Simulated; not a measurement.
# GdAl3Pd2: parallel and opposed starts, part 2 of 2

Does GdAl3Pd2 prefer parallel or opposed moments?

Plane-wave spin-polarised DFT; first run at PBEsol with U = 6 eV on Gd f; each input names its own settings.

So far, largest site moment (μB): step 2 (order 1, typed as ferro +) 7.09; step 3 (start 2: antiferro q=(0,1/2,1/2) +−) 7.10.

In doubt: couplings from runs with rigid moments are approximate, which bears on exchange couplings and what follows from them.

**4. Start 3: antiferro q=(0,0,1/2) +−**

Level of this step: PBEsol with U = 6 eV on Gd f; plane-wave spin-polarised DFT, collinear, default PAW files, self-consistent single point.

A self-consistent run from these starting moments shows which magnetic state they lead to.

The cell is doubled to 12 atoms to hold this order.

This run holds the same structure in another cell (b 10.785 → 5.392 Å, c 6.831 → 8.388 Å, α 37.9 → 90.0°, β 113.2 → 90.0°).

input.yaml

```yaml
crystal:
  lattice:
    - [5.3924, 0.0, 0.0]
    - [-2.6962, 4.6699553874, 0.0]
    - [0.0, 0.0, 8.3882]
  atoms:
    - { symbol: Gd, position: [0.0, 0.0, 0.0], spin: 7.0 }
    - { symbol: Gd, position: [0.0, 0.0, 0.5], spin: -7.0 }
    - { symbol: Al, position: [0.5, 0.0, 0.25] }
    - { symbol: Al, position: [0.5, 0.0, 0.75] }
    - { symbol: Al, position: [0.5, 0.5, 0.25] }
    - { symbol: Al, position: [0.5, 0.5, 0.75] }
    - { symbol: Al, position: [0.0, 0.5, 0.25] }
    - { symbol: Al, position: [0.0, 0.5, 0.75] }
    - { symbol: Pd, position: [0.3333333333, 0.6666666667, 0.0] }
    - { symbol: Pd, position: [0.3333333333, 0.6666666667, 0.5] }
    - { symbol: Pd, position: [0.6666666667, 0.3333333333, 0.0] }
    - { symbol: Pd, position: [0.6666666667, 0.3333333333, 0.5] }
magnetization:
  spin_polarized: true
kpoints:
  mp_grid: { grid: [10, 10, 5] }
hamiltonian:
  xc: pbesol
  hubbard:
    sites: [{ species: Gd, l: f, u_eff: 6.0 }]
    projectors: ortho-atomic
scf:
  occupations: { method: fermi_dirac, width: 0.15 }
  lower_state_search: "off"
checkpoint:
  write: ground.run
  compress: false
  write_wavefunctions: false
  write_every: 100000
```

Launch:

```
$ dft run input.yaml --threads 4 --pin off --max-ram 8192MiB --backend cpu --events-out ev --progress --plain --runs-dir out
```

Numbers of over 12 decimals in the logs are rounded to 6 here.

Log:

```text
[...]
Crystal: 12 atoms, lattice volume = 211.234 Å³
Basis set: ecut = 420 eV, 4091 PW (Γ)
Bands: 84, of which v1, the nominal top of the filled ones, is band 63 counted from 1 (62 counted from 0)
Symmetry: 24 space group operations
[...]
k-points: 42 of 500
[...]
Starting moments: Σ|m| = 14 μB on 2 of 12 sites
[...]
k-point 1 ↑: bands = [... 59 lower, 12.2627, 12.5286, 12.5286, 12.5309, 12.7646, 12.7646, 12.8589, 15.0381, ... 19 higher]
  k-point 2 ↑: bands = [... 59 lower, 11.7855, 12.1678, 12.5715, 12.5715, 12.7266, 12.7266, 13.4176, 14.2641, ... 19 higher]
  k-point 41 ↓: bands = [... 59 lower, 11.9885, 12.4630, 12.9732, 13.1631, 13.2778, 13.3842, 13.8861, 13.9196, ... 19 higher]
Occupation matrices written to <dir>
[key lines of the parts left out:]
SCF converged after 20 iterations (18 of them on 84 bands)
Magnetization: 0.0000 μB (63.0000 up, 63.0000 down)
Free energy (F): -49239.914584 eV
Fermi energy:    13.071868 eV
```

The job ended after 53 s (4 threads of Arm Neoverse V1, shared host; peak memory 1.6 GiB; 3.5 min of CPU time).

Site moment by atom:

```tsv
atom	site moment (μB)
Gd1	7.10
Gd2	-7.10
Al3	0.00
Al4	0.00
Al5	0.00
Al6	0.00
Al7	0.00
Al8	0.00
Pd9	-0.01
Pd10	0.01
Pd11	-0.01
Pd12	0.01
```

The run ends antiferromagnetic, with moments up to 7.10 μB, 0.618 meV an atom below the first run in free energy.

**5. Start 4: antiferro q=(0,1/2,0) +−**

The density is converged from the given moments; the state reached depends on that start.

This order needs a doubled cell of 12 atoms.

This run holds the same structure in another cell (b 5.392 → 10.785 Å, c 8.388 → 4.194 Å).

input.yaml, the sections that differ from step 4:

```yaml
crystal:
  lattice:
    - [5.3924, 0.0, 0.0]
    - [-5.3924, 9.3399107748, 0.0]
    - [0.0, 0.0, 4.1941]
  atoms:
    - { symbol: Gd, position: [0.0, 0.0, 0.0], spin: 7.0 }
    - { symbol: Gd, position: [0.0, 0.5, 0.0], spin: -7.0 }
    - { symbol: Al, position: [0.5, 0.0, 0.5] }
    - { symbol: Al, position: [0.5, 0.5, 0.5] }
    - { symbol: Al, position: [0.5, 0.25, 0.5] }
    - { symbol: Al, position: [0.5, 0.75, 0.5] }
    - { symbol: Al, position: [0.0, 0.25, 0.5] }
    - { symbol: Al, position: [0.0, 0.75, 0.5] }
    - { symbol: Pd, position: [0.3333333333, 0.3333333334, 0.0] }
    - { symbol: Pd, position: [0.3333333333, 0.8333333333, 0.0] }
    - { symbol: Pd, position: [0.6666666667, 0.1666666666, 0.0] }
    - { symbol: Pd, position: [0.6666666667, 0.6666666666, 0.0] }
kpoints:
  mp_grid: { grid: [10, 5, 10] }
# magnetization, hamiltonian, scf, checkpoint: as in step 4
```

Log:

```text
[...]
Crystal: 12 atoms, lattice volume = 211.234 Å³
Basis set: ecut = 420 eV, 4103 PW (Γ)
Bands: 84, of which v1, the nominal top of the filled ones, is band 63 counted from 1 (62 counted from 0)
Symmetry: 8 space group operations
[...]
k-points: 108 of 500
[...]
Starting moments: Σ|m| = 14 μB on 2 of 12 sites
[...]
k-point 1 ↑: bands = [... 59 lower, 12.4420, 12.5331, 12.7559, 12.7579, 12.8690, 13.8095, 14.4730, 15.0993, ... 19 higher]
  k-point 2 ↑: bands = [... 59 lower, 11.6791, 12.1694, 12.6174, 12.6893, 12.6908, 13.4628, 14.7039, 14.7343, ... 19 higher]
  k-point 107 ↓: bands = [... 59 lower, 12.0245, 12.1205, 12.1337, 12.2034, 12.9293, 13.1414, 14.3554, 14.6008, ... 19 higher]
Occupation matrices written to <dir>
[key lines of the parts left out:]
SCF converged after 20 iterations (18 of them on 84 bands)
Magnetization: -0.0000 μB (63.0000 up, 63.0000 down)
Free energy (F): -49239.915000 eV
Fermi energy:    13.074670 eV
```

Wall time 4.1 min (4 threads); peak memory 3.2 GiB; 16 min of CPU time.

The run ends antiferromagnetic, with moments up to 7.10 μB, 0.653 meV an atom below the first run in free energy.

**6. Ranking**

Lowest of the starts tried; no proof of the ground state. Ranking, by row:

```tsv
typed order	final state	order kept	energy over the lowest (meV an atom)	energy (meV a magnetic atom)	largest moment (μB)	net moment (μB a cell)	atoms
antiferro q=(0,1/2,0) +-	antiferromagnetic	yes	0	0	7.105	0	12
antiferro q=(0,0,1/2) +-	antiferromagnetic	yes	0.035	0.208	7.101	0	12
antiferro q=(0,1/2,1/2) +-	antiferromagnetic	yes	0.068	0.406	7.102	0	12
ferro +	ferromagnetic	yes	0.653	3.916	7.092	7.193	6
```

**7. Check by the couplings**

Couplings from a run on the lowest state (rigid moments), for some of the shells:

```tsv
pair	distance (Å)	mean J (meV)	range within the shell (meV)
Gd–Gd	4.19	-0.0527	0
Gd–Gd	5.39	-0.273	0.0059
Gd–Gd	6.83	-0.141	0
Gd–Gd	8.39	-0.0326	0
Gd–Gd	9.34	0.0666	0
Gd–Gd	9.97	0.00211	0
Gd–Gd	10.24	0.0281	0
```

With E = −Σ J e·e over ordered pairs, summed pair by pair out to 10.78 Å, the orders cost (meV a magnetic atom):

```tsv
typed order	self-consistent	from the couplings
antiferro q=(0,1/2,0) +-	0.0	0.0
antiferro q=(0,0,1/2) +-	0.2	0.5
antiferro q=(0,1/2,1/2) +-	0.4	0.7
ferro +	3.9	3.5
```

**8. Summary of results**

```
lowest state found                : antiferromagnetic (typed antiferro q=(0,1/2,0) +−)
largest site moment in that state : 7.10 μB
net moment a cell in that state   : 0 μB
next state                        : antiferromagnetic, 0.208 meV a magnetic atom higher
```

What this shows: Of the runs that finished, the antiferromagnetic state from the start «antiferro q=(0,1/2,0) +−» lies lowest, with moments up to 7.10 μB, 0.21 meV a magnetic atom below the next, another antiferromagnetic state. The two lowest states lie so close that the mesh, the functional or spin–orbit coupling could swap them. The moments on Gd change by no more than 1 % between the orders, so they keep their size. A coupling run on the lowest state with moments reads a negative rotation (-2.2 meV a cell at q = (0.30, -0.40, 0.00) of its cell, a point of a coarse mesh), so another order, collinear or not, may lie lower; for orders in the ranking the self-consistent energies outweigh this reading. The couplings rank the orders as the self-consistent runs do; the largest miss is 0.454 meV, on an order at 3.92 meV. These are free energies at a smearing of 0.15 eV.

**Limits.** Only free energies at a smearing of 0.15 eV are compared; with states at the Fermi level the differences shift at zero width. Only the starts of this study were tried; further patterns, canted and longer-period orders are not in the ranking. The cell is a database entry; whether it is the phase that this substance takes at low temperature was not checked, so the results belong to this structure alone. The program's own search for lower states was off in the run that this rests on. The 4f shell is half filled, so it carries no orbital moment to first order.

[Logs and program files are shortened in this print: banners, set-up blocks, solver, clock and traceback lines can be left out without a mark of their own.]

[Logs are printed without paths, hosts, clocks, repeated set-up lines and the standing remarks that a program may print on its own settings, such as how far it seeks lower states.]

[Hosts, paths, dates, database ids (printed as entryN), source tags and the programs' standing remarks are cut or masked in the printed files.]

[Where a cell is said to come from a database of computed structures, the database is the Materials Project.]
